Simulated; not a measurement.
Computed results, one entry a study.

## CeO2 (Fm-3m): phonons and vibrational spectra

It takes space group Fm-3m (No. 225, cubic). The conventional cell has a = 5.414 Å, b = 5.414 Å, c = 5.414 Å, α = 90.00°, β = 90.00°, γ = 90.00°. Ce has 8 O at 2.34 Å nearest. Nearest to O lie 4 Ce at 2.34 Å. Farther neighbours and most contacts between anions are not listed.

```xyz
3
Lattice="0.0000 2.7071 2.7071 2.7071 0.0000 2.7071 2.7071 2.7071 0.0000" Properties=species:S:1:pos:R:3 pbc="T T T"
Ce    0.0000    0.0000    0.0000
O     1.3536    1.3536    1.3536
O     4.0607    4.0607    4.0607
```

```
method                                                  : DFT PBEsol+U, scalar-relativistic, plane waves, PAW; PAW set soft_1
program                                                 : unnamed code
settings of one run                                     : cutoff 420 eV, 8×8×8 k-mesh, fixed occupations, U eff Ce: 5.0 eV, PAW set soft 1, Hubbard terms Ce f U_eff 5 eV
cost                                                    : 3 runs, 67 s in all on 4 threads of AMD EPYC (Zen 3), shared host (the runs of this entry)
notes                                                   : Spin-orbit coupling is left out, which can matter for the heavy elements here. The PAW files were made for PBE and serve the other functionals too. With the macroscopic field of the longitudinal modes the top of the zone-centre spectrum lies at 548 cm⁻¹, against 444 cm⁻¹ without it. These are harmonic frequencies at zero temperature: anharmonic shifts, linewidths and thermal expansion are left out.
space group after relaxation (within 0.01 Å)            : Fm-3m
volume per atom                                         : 13.2 Å³
gap on the k-mesh                                       : 2.29 eV
highest optical mode at the zone centre (no LO-TO term) : 444 cm⁻¹
top of the zone-centre spectrum with the field          : 548 cm⁻¹
lowest optical zone-centre mode                         : 282 cm⁻¹
mean high-frequency dielectric constant                 : 6.59
mean static dielectric constant                         : 24.9
largest Born charge (third of the trace)                : 5.53 e
imaginary modes at Γ (the only wavevector solved)       : none
```

The structure is stable against zone-centre distortions, since no mode there is imaginary; other wavevectors were not solved, so zone-boundary instabilities are untested. Without the field, the optical modes at Γ span 282 to 444 cm⁻¹.

[Logs are printed without paths, hosts, clocks, repeated set-up lines and the standing remarks that a program may print on its own settings, such as how far it seeks lower states.]

[Hosts, paths, dates, database ids (printed as entryN), source tags and the programs' standing remarks are cut or masked in the printed files.]
